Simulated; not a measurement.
## C (Fd-3m): Zn_C, q = −1

Aim: the structure, spin and electronic states of Zn_C in C (Fd-3m) with charge −1. The model is a cell of 128 host atoms with 1 C taken out and 1 Zn put in.

Method: plane-wave PAW DFT, PBEsol; relaxation and single points of a defect supercell at fixed charge in a uniform background.

## Step 1: The structure

The cell holds 128 atoms: 127 C and 1 Zn. Its edges and angles: a = 10.052 Å, b = 10.052 Å, c = 10.052 Å, α = 60.0°, β = 60.0°, γ = 60.0°. It derives from C (space group Fd-3m). Nearest the centre at fractional (0.500, 0.500, 0.500): Zn85 at 0.00 Å, C86 at 1.54 Å, C54 at 1.54 Å, C78 at 1.54 Å, C84 at 1.54 Å, C53 at 2.51 Å, C55 at 2.51 Å, C83 at 2.51 Å. The cell carries charge −1.

Screening for the image-charge correction: ε∞ = 5.87, ε0 = 5.87, from a response run on this crystal (DFPT, PBEsol) at that run's own cell.

The cell's shortest repeat is 10.1 Å.

The run is spin-polarised, with the moment locked to 1 μB.

## Step 2: Relaxation, PBEsol

Each atom starts 0.05 Å or so off its site in a random direction: a symmetric start keeps its symmetry, and would miss off-centre moves and Jahn–Teller distortions. Forces are taken at one point at (¼, ¼, ¼). The cell holds 1 electron more than the neutral one, with a uniform background that keeps it neutral on the whole. The electron count is odd, so at least one spin is unpaired; this run locks the moment at 1 μB.

Input file qm1_M1.relax/input.yaml:

```yaml
crystal:
  lattice:
    - [0.0, 1.77688093, 1.77688093]
    - [1.77688093, 0.0, 1.77688093]
    - [1.77688093, 1.77688093, 0.0]
  atoms:
    - { symbol: C, position: [0.0, 0.0, 0.0] }
    - { symbol: C, position: [0.25, 0.25, 0.25] }
  supercell: [4, 4, 4]
  defects: [{ substitution: { at: 84, symbol: Zn } }]
total_charge: -1
basis:
  ecutwfc: 420
  xc_grid: 2
hamiltonian:
  xc: pbesol
  pseudopotentials: { kind: paw, paw: { folder: soft_1 }, xc_functional: pbe }
kpoints:
  mp_grid: { grid: [1, 1, 1], shift: [0.25, 0.25, 0.25] }
magnetization:
  spin_polarized: true
  initial_magnetization: 1
  spin_locking: { lock_magnetization: hard }
scf:
  occupations: { method: fixed }
  max_iter: 80
output:
  forces: true
  charged_corrections: { epsilon: 5.87, static_epsilon: 5.87 }
relax:
  f_tol: 0.02
  max_steps: 80
  random_displacement: { amplitude: 0.05, seed: 9096 }
checkpoint:
  write: "../qm1_M1.relax.run"
  compress: false
  write_wavefunctions: true
  write_every: 100000
```

On the command line:

```
$ dft run input.yaml --threads 4 --pin off --max-ram 15073MiB --backend cpu --events-out ev --progress --plain --runs-dir out
```

Numbers of over 12 decimals in the logs are rounded to 6 here.

The log of the run:

```text
[... repeated set-up lines and file paths are left out, and long positions are rounded to six places ...]
Engine: dft, aarch64-unknown-linux-gnu
Pseudopotentials: kind: paw
Pseudopotential: C, paw, valence charge 4, recommended cutoff 420 eV (normal), soft_1/C.paw
Pseudopotential: Zn, paw, valence charge 12, recommended cutoff 420 eV (normal), soft_1/Zn.paw
Functional definition: PBEsol
  exchange = pbesol_x
  correlation = pbesol_c
Crystal: 128 atoms, lattice volume = 718.100 Å³
Basis set: ecut = 420 eV, 14163 PW (Γ), exchange–correlation on 144×144×144 points (8 copies of the dense FFT grid, shifted against one another)
Bands: 389, of which v1, the nominal top of the filled ones, is band 261 counted from 1 (260 counted from 0)
Symmetry: 1 space group operations
k-points: 1
Non-local potential: C, projectors of the file, l = 0: 2, l = 1: 2, l = 2: 1
Non-local potential: Zn, projectors of the file, l = 0: 2, l = 1: 2, l = 2: 3, l = 3: 1
PAW form: soft (Blöchl's): semilocal exchange-correlation on the pseudo side does not see the compensation charge
PAW frozen core: C, regenerated for the run's functional, and the local potential with it (the file was generated under x = pbe(κ = 0.804, μ = 0.219515), c = pbe(β = 0.066725))
PAW frozen core: Zn, regenerated for the run's functional, and the local potential with it (the file was generated under x = pbe(κ = 0.804, μ = 0.219515), c = pbe(β = 0.066725))
PAW one-centre angular grid: C, 110 points (default); XC on 64 Gauss nodes
PAW one-centre angular grid: Zn, 590 points (default); XC on 64 Gauss nodes
Initial density: superposition of atomic densities (chi_scale 0.1, normalization cell, long waves kept (reshape's long-wave potential 0.37 eV rms))
Starting moments: Σ|m| = 1 μB on 128 of 128 sites
Initial wavefunctions: pseudopotential atomic-orbital guess
Functional: x = pbesol(κ = 0.804, μ = 0.123457), c = pbesol(β = 0.046)
SCF iter   1: F=—  HF=-34609.305820 eV  |F-HF|=—  |Δ(HF+E_count)|=         —  Δρ=7.24e-2 (↑7.24e-2 ↓7.15e-2)  dr2=1.27e2  dr2_m=1.24e-2  M=1.000 μB ∫|m|=1.002 μB  β_m=0.30  ethr=3.10e-3  ⟨swp⟩=5.0  Hψ=2986  notcnv=0  defer=244
preconditioner: auto → Resta (q_TF=auto, 2.586 Å⁻¹)  ε∞=4.4  [insulator: Δε(μ)=0.018 eV  Ē_g=17.272 eV  n_scr=180 (ndim 8)  ℏωp=31.6 eV  f_vac=0.000  ε∞_Penn≈4.4]
spin=Collinear: Resta preconditioning applied to the charge; magnetization (m = ρ↑ − ρ↓) channel mixes plain (no charge-response kernel on spin).
SCF iter   2: F=—  HF=-34587.442093 eV  |F-HF|=—  |Δ(HF+E_count)|=    2.19e1  Δρ=5.17e-2 (↑5.17e-2 ↓5.12e-2)  dr2=5.88e1  dr2_m=8.34e-2  M=1.000 μB ∫|m|=1.013 μB  β_m=0.63  ethr=3.10e-3  ⟨swp⟩=3.5  Hψ=1135  notcnv=0  defer=246
SCF iter   3: F=—  HF=-34567.452752 eV  |F-HF|=—  |Δ(HF+E_count)|=    2.00e1  Δρ=1.88e-2 (↑1.42e-2 ↓1.88e-2)  dr2=6.27e0  dr2_m=9.52e-2  M=1.000 μB ∫|m|=1.085 μB  β_m=0.55  ethr=3.10e-3  ⟨swp⟩=3.5  Hψ=1424  notcnv=0  defer=246
SCF iter   4: F=—  HF=-34565.764385 eV  |F-HF|=—  |Δ(HF+E_count)|=    1.69e0  Δρ=5.65e-3 (↑4.58e-3 ↓5.65e-3)  dr2=4.14e-1  dr2_m=1.21e-2  M=1.000 μB ∫|m|=1.112 μB  β_m=0.53  ethr=1.20e-3  ⟨swp⟩=5.0  Hψ=1371  notcnv=0  defer=253
SCF iter   5: F=—  HF=-34565.732154 eV  |F-HF|=—  |Δ(HF+E_count)|=   3.22e-2  Δρ=2.16e-3 (↑2.15e-3 ↓2.16e-3)  dr2=5.39e-2  dr2_m=3.36e-3  M=1.000 μB ∫|m|=1.094 μB  β_m=0.71  ethr=7.95e-5  ⟨swp⟩=3.5  Hψ=1161  notcnv=0  defer=253
SCF iter   6: F=—  HF=-34565.771294 eV  |F-HF|=—  |Δ(HF+E_count)|=   3.91e-2  Δρ=8.52e-4 (↑6.96e-4 ↓8.52e-4)  dr2=1.16e-2  dr2_m=2.84e-4  M=1.000 μB ∫|m|=1.088 μB  β_m=0.69  ethr=1.03e-5  ⟨swp⟩=3.5  Hψ=1095  notcnv=0  defer=253
SCF iter   7: F=—  HF=-34565.773208 eV  |F-HF|=—  |Δ(HF+E_count)|=   1.91e-3  Δρ=2.08e-4 (↑2.08e-4 ↓1.29e-4)  dr2=3.32e-4  dr2_m=3.90e-5  M=1.000 μB ∫|m|=1.088 μB  β_m=0.68  ethr=2.22e-6  ⟨swp⟩=3.0  Hψ=1116  notcnv=0  defer=253
SCF iter   8: F=—  HF=-34565.772508 eV  |F-HF|=—  |Δ(HF+E_count)|=   7.00e-4  Δρ=6.67e-5 (↑5.29e-5 ↓6.67e-5)  dr2=4.08e-5  dr2_m=8.14e-6  M=1.000 μB ∫|m|=1.088 μB  β_m=0.84  ethr=6.38e-8  ⟨swp⟩=3.5  Hψ=1456  notcnv=0  defer=253
SCF iter   9: F=—  HF=-34565.772542 eV  |F-HF|=—  |Δ(HF+E_count)|=   3.48e-5  Δρ=4.69e-5 (↑2.61e-5 ↓4.69e-5)  dr2=3.13e-5  dr2_m=1.43e-6  M=1.000 μB ∫|m|=1.088 μB  β_m=0.70  ethr=1.92e-9  ⟨swp⟩=6.5  Hψ=2631  notcnv=0
SCF iter  10: F=-34565.772536 eV  HF=-34565.772537 eV  |F-HF|=1.63e-6  |Δ(HF+E_count)|=   5.09e-6  Δρ=1.20e-5 (↑1.04e-5 ↓1.20e-5)  dr2=2.39e-6  dr2_m=5.07e-8  M=1.000 μB ∫|m|=1.088 μB  ethr=1.92e-9  ⟨swp⟩=4.0  Hψ=2417  notcnv=0
SCF 1 converged in 10 iterations: F = -34565.772536 eV  dr2 = 2.39e-6
  greatest PAW one-centre occupation: 0.983 electrons in one spin orbital (limit 2), on the Zn atom at site 84 (counted from 0), in its partial waves of l = 2
relax step   1: F+E_penalty+E_count = -34565.77253568 eV  Δ(F+E_penalty+E_count) = +0.000e0 eV  max|allowed force component| = 1.153e1 eV/Å  Δτ_max = 0.0000 Å  (10 SCF iters, dr2 threshold 1.00e-5 eV, accepted)
[... the SCF cycles and remarks between the steps are left out from here to the last step ...]
relax step   2: F+E_penalty+E_count = -34576.27424375 eV  Δ(F+E_penalty+E_count) = -1.050e1 eV  max|allowed force component| = 4.855e0 eV/Å  Δτ_max = 0.1308 Å  (7 SCF iters, dr2 threshold 1.00e-4 eV, accepted)
relax step   3: F+E_penalty+E_count = -34578.69211589 eV  Δ(F+E_penalty+E_count) = -2.418e0 eV  max|allowed force component| = 1.850e0 eV/Å  Δτ_max = 0.2000 Å  (12 SCF iters, dr2 threshold 1.00e-4 eV, accepted)
relax step   4: F+E_penalty+E_count = -34578.93210107 eV  Δ(F+E_penalty+E_count) = -2.400e-1 eV  max|allowed force component| = 1.459e0 eV/Å  Δτ_max = 0.1010 Å  (8 SCF iters, dr2 threshold 1.00e-4 eV, accepted)
relax step   5: F+E_penalty+E_count = -34579.03792320 eV  Δ(F+E_penalty+E_count) = -1.058e-1 eV  max|allowed force component| = 3.783e-1 eV/Å  Δτ_max = 0.0544 Å  (6 SCF iters, dr2 threshold 1.00e-4 eV, accepted)
relax step   6: F+E_penalty+E_count = -34578.93940698 eV  Δ(F+E_penalty+E_count) = +9.852e-2 eV  max|allowed force component| = 8.385e-1 eV/Å  Δτ_max = 0.0496 Å  (7 SCF iters, dr2 threshold 9.62e-6 eV, rejected (line search))
relax step   7: F+E_penalty+E_count = -34579.04907245 eV  Δ(F+E_penalty+E_count) = -1.115e-2 eV  max|allowed force component| = 1.411e-1 eV/Å  Δτ_max = 0.0235 Å  (10 SCF iters, accepted)
relax step   8: F+E_penalty+E_count = -34579.05009275 eV  Δ(F+E_penalty+E_count) = -1.020e-3 eV  max|allowed force component| = 5.524e-2 eV/Å  Δτ_max = 0.0067 Å  (7 SCF iters, dr2 threshold 1.34e-6 eV, accepted)
relax step   9: F+E_penalty+E_count = -34579.05027502 eV  Δ(F+E_penalty+E_count) = -1.823e-4 eV  max|allowed force component| = 2.089e-2 eV/Å  Δτ_max = 0.0014 Å  (6 SCF iters, dr2 threshold 4.25e-7 eV, accepted)
SCF iter   1: F=—  HF=-34579.051016 eV  |F-HF|=—  |Δ(HF+E_count)|=         —  Δρ=6.58e-5 (↑3.03e-5 ↓6.58e-5)  dr2=6.15e-5  dr2_m=5.96e-6  M=1.000 μB ∫|m|=1.096 μB  β_m=0.30  ethr=5.51e-8  ⟨swp⟩=5.5  Hψ=1479  notcnv=0  defer=241
SCF iter   2: F=—  HF=-34579.050310 eV  |F-HF|=—  |Δ(HF+E_count)|=   7.05e-4  Δρ=2.64e-5 (↑2.18e-5 ↓2.64e-5)  dr2=1.00e-5  dr2_m=7.87e-7  M=1.000 μB ∫|m|=1.096 μB  β_m=0.33  ethr=1.18e-8  ⟨swp⟩=2.5  Hψ=890  notcnv=0  defer=241
SCF iter   3: F=—  HF=-34579.050309 eV  |F-HF|=—  |Δ(HF+E_count)|=   1.11e-6  Δρ=1.72e-5 (↑1.48e-5 ↓1.72e-5)  dr2=3.40e-6  dr2_m=4.06e-7  M=1.000 μB ∫|m|=1.096 μB  β_m=0.43  ethr=1.92e-9  ⟨swp⟩=2.5  Hψ=789  notcnv=0  defer=241
SCF iter   4: F=—  HF=-34579.050309 eV  |F-HF|=—  |Δ(HF+E_count)|=   4.62e-7  Δρ=5.50e-6 (↑5.50e-6 ↓5.07e-6)  dr2=2.94e-7  dr2_m=3.27e-8  M=1.000 μB ∫|m|=1.096 μB  β_m=0.54  ethr=6.52e-10  ⟨swp⟩=2.5  Hψ=825  notcnv=0  defer=241
iter 5 did not close the SCF: its close was put off for a magnetic moment that had not settled (scf_convergence_deferred on its scf_iter line)
SCF iter   5: F=-34579.050309 eV  HF=-34579.050309 eV  |F-HF|=5.21e-9  |Δ(HF+E_count)|=   2.58e-8  Δρ=9.50e-7 (↑8.24e-7 ↓9.50e-7)  dr2=1.37e-8  dr2_m=1.64e-9  M=1.000 μB ∫|m|=1.096 μB  β_m=0.69  ethr=1.92e-11  ⟨swp⟩=5.0  Hψ=2080  notcnv=0
SCF iter   6: F=-34579.050309 eV  HF=-34579.050309 eV  |F-HF|=3.32e-9  |Δ(HF+E_count)|=  8.51e-10  Δρ=4.96e-7 (↑3.58e-7 ↓4.96e-7)  dr2=2.99e-9  dr2_m=2.39e-10  M=1.000 μB ∫|m|=1.096 μB  ethr=2.62e-12  ⟨swp⟩=1.0  Hψ=1701  notcnv=0
SCF 10 converged in 6 iterations: F = -34579.050309 eV  dr2 = 2.99e-9
relax step  10: F+E_penalty+E_count = -34579.05030872 eV  Δ(F+E_penalty+E_count) = -3.370e-5 eV  max|allowed force component| = 9.792e-3 eV/Å  Δτ_max = 0.0011 Å  (6 SCF iters, accepted)
NSCF: frozen V_eff on 1 k-points
the band table was solved once a step of the walk had ended and its energy, with any forces and stress, was formed, with the checks that follow a solve (3561 applications of the Hamiltonian). They found nothing against the state; [...]
SCF converged after 6 iterations
Stability checked in part: among states of this total moment the steps that led to this state did not find it unstable. No probe was made; neither looks for a lower state of another moment (fixed_total_moment; see scf.lower_state_search)
Magnetization: 1.0000 μB (261.0000 up, 260.0000 down)
Absolute magnetization: 1.0992 μB (∫|ρ↑−ρ↓|, with the PAW one-centre terms)
Spin contamination: 0.0012 ħ² per cell (⟨S²⟩ above its minimum at these occupations)
Per-site moments (μB) at R_I (Å): [(-3.18485980044919e-5, 0.634507), (0.000459446, 0.634231), (-9.41298079163003e-5, 0.634120), [... 125 left out ...]
Free energy (F): -34579.050309 eV
Harris-Foulkes:  -34579.050309 eV  (|F-HF|=3.32e-9)
Internal energy: -34579.050309 eV  (E = F + TS)
E sigma→0 (E₀):  -34579.050309 eV
Fermi energy:    15.111349 (↑ 14.946910, ↓ 15.111349) eV
--- Per-component energies (eV) ---
  E_band       = 2435.647119
  E_kinetic    = 11667.004006
  E_local      = -8861.365480  (includes V_loc(G=0)·N_el)
  E_nonlocal   = 3742.797967
  E_hartree    = 2428.708509
  E_xc         = -6131.337037
  E_vxc        = -7552.753729  (∫ρ·V_xc dr)
  E_paw        = -14066.958195  (= ΣΔE_a)
  E_vpaw       = -1417.452830  (= ΣTr[D̂ρ^β])
  E_aug_tail   = 0.002341  (compensation charges beyond the density's cutoff)
  E_ewald      = -23361.379537
  E_core_change = 3.477118  (= ΣΔE_core)
  E_smearing   = -0.000000  (= −TS)
  E_closure    = 0.000000  (closes the sum)
  E_deformation_potential = -21.965162  (in the stress; not in F)
  Σ components = -34579.050309   (vs F -34579.050309, Δ=0.00e0)
--- Forces (eV/Å), atoms counted from 1 ---
  atom   1  C      0.00002496     0.00019409     0.00025620
  atom   2  C      0.00027649     0.00018419     0.00002886
  [... 50 atoms left out ...]
  atom  53  C      0.00059713     0.00068832     0.00071963
  atom  54  C     -0.00197222    -0.00227758     0.00210233
  atom  55  C     -0.00017205     0.00051107    -0.00011790
  [... 5 atoms left out ...]
  atom  61  C      0.00019298    -0.00056244    -0.00151638
  [... 16 atoms left out ...]
  atom  78  C     -0.00181570     0.00020991     0.00764682
  atom  79  C     -0.00043736     0.00027087    -0.00056526
  [... 4 atoms left out ...]
  atom  84  C     -0.00115431     0.00355151     0.00003375
  atom  85  Zn     0.00979224    -0.00036185    -0.00496782
  atom  86  C     -0.00326698     0.00143080     0.00292295
  atom  87  C     -0.00279681    -0.00219468    -0.00296772
  [... 41 atoms left out ...]
  max |Σ_I F_I| component: 9.17e-6 eV/Å
--- Charged-cell corrections in eV (Makov–Payne, q = -1.000 e, ε = 5.870) ---
  F (periodic)     = -34579.050309  (uncorrected; the corrections below are reported, never added to it)
  E_corr1          = +0.395605  (monopole, q²α_M/2εL)
  F Makov-Payne    = -34578.654704  (F + E_corr1; no measured alignment; for a localised charge, not one spread in a band: unchecked)
  no potential alignment in this run, which stands beside a crystal: run the host's input off dft write-host-input, and read the two finished runs by dft place-levels (neither reads a slab, a wire or a sheet, whose cell leaves a vacuum)
--- Band table (eV) ---
  k-point 0 ↑: bands = ["-7.9806", "-7.1167", "-6.5777", "-6.5652", [... 381 left out ...] "24.5610", "24.5873", "24.6190", "24.6423"]
  k-point 0 ↓: bands = ["-7.9736", "-7.1095", "-6.5676", "-6.5580", [... 381 left out ...] "24.5682", "24.5949", "24.6336", "24.6528"]
--- Relaxed structure (10 steps of the walk, 9 accepted, 0 SCFs on fresh bases) ---
  F+E_penalty+E_count = -34579.05030872 eV   max|allowed force component| = 9.792e-3 eV/Å
  atoms:
    - { symbol: C, position: [-0.000184, 0.000159, -0.000166] }
    - { symbol: C, position: [0.062237, 0.062799, 0.062474] }
    [... 50 atoms left out ...]
    - { symbol: C, position: [0.244655, 0.500909, 0.500591] }
    - { symbol: C, position: [0.282736, 0.570890, 0.570615] }
    - { symbol: C, position: [0.247197, 0.500121, 0.750933] }
    [... 5 atoms left out ...]
    - { symbol: C, position: [0.247222, 0.751234, 0.499800] }
    [... 16 atoms left out ...]
    - { symbol: C, position: [0.569354, 0.282320, 0.575530] }
    - { symbol: C, position: [0.501332, 0.242952, 0.753924] }
    [... 4 atoms left out ...]
    - { symbol: C, position: [0.569389, 0.575838, 0.281978] }
    - { symbol: Zn, position: [0.503422, 0.499448, 0.499066] }
    - { symbol: C, position: [0.573854, 0.572328, 0.572019] }
    - { symbol: C, position: [0.502525, 0.501509, 0.751688] }
    [... 41 atoms left out ...]
```

Elapsed: 5.9 min, on 4 threads of Arm Neoverse V1, shared host; peak memory 3.4 GiB.

The steps of the relaxation:

| step | energy less that of the first step (eV) | largest force component (eV/Å) |
| --- | --- | --- |
| 1 | 0.0000 | 11.5337 |
| 2 | -10.5017 | 4.8549 |
| 3 | -12.9196 | 1.8504 |
| 4 | -13.1596 | 1.4592 |
| 5 | -13.2654 | 0.3783 |
| 6 | -13.1669 | 0.8385 |
| 7 | -13.2765 | 0.1411 |
| 8 | -13.2776 | 0.0552 |
| 9 | -13.2777 | 0.0209 |
| 10 | -13.2778 | 0.0098 |

Relaxation step 6 was tried and not accepted.

The atoms that moved most (Å, from the sites as typed, ahead of the random displacement):

| atom | dx | dy | dz | length |
| --- | --- | --- | --- | --- |
| C86 | 0.137 | 0.150 | 0.150 | 0.253 |
| C84 | -0.123 | -0.166 | 0.143 | 0.251 |
| C78 | -0.122 | 0.143 | -0.166 | 0.251 |
| C54 | 0.117 | -0.152 | -0.153 | 0.245 |
| C91 | -0.023 | -0.041 | 0.039 | 0.061 |
| C79 | -0.023 | 0.039 | -0.041 | 0.061 |
| C117 | 0.028 | 0.035 | 0.035 | 0.057 |
| C87 | 0.022 | 0.032 | 0.028 | 0.048 |

The largest force component ends at 0.0098 eV/Å, within the tolerance of 0.02 eV/Å. The energy fell by 13.28 eV, counted from the randomly displaced start.

Neighbours of Zn85 at the end:

| atom | distance (Å) |
| --- | --- |
| C86 | 1.775 |
| C84 | 1.783 |
| C78 | 1.783 |
| C54 | 1.812 |
| C109 | 2.516 |
| C115 | 2.516 |
| C117 | 2.536 |
| C93 | 2.545 |
| C87 | 2.545 |
| C61 | 2.553 |
| C55 | 2.554 |
| C83 | 2.556 |
| C77 | 2.557 |
| C91 | 2.570 |
| C79 | 2.570 |
| C53 | 2.586 |

(Continued in part 2 of 2.)

[Logs are printed without paths, hosts, clocks, repeated set-up lines and the standing remarks that a program may print on its own settings, such as how far it seeks lower states.]

[Hosts, paths, dates, database ids (printed as entryN), source tags and the programs' standing remarks are cut or masked in the printed files.]

[A defect's name tells the site on which it was built; relaxed atoms can leave that site.]

[For some hosts the program warned that the k-mesh of the response run may be too coarse for force constants and the static dielectric constant; such warnings are not shown here.]
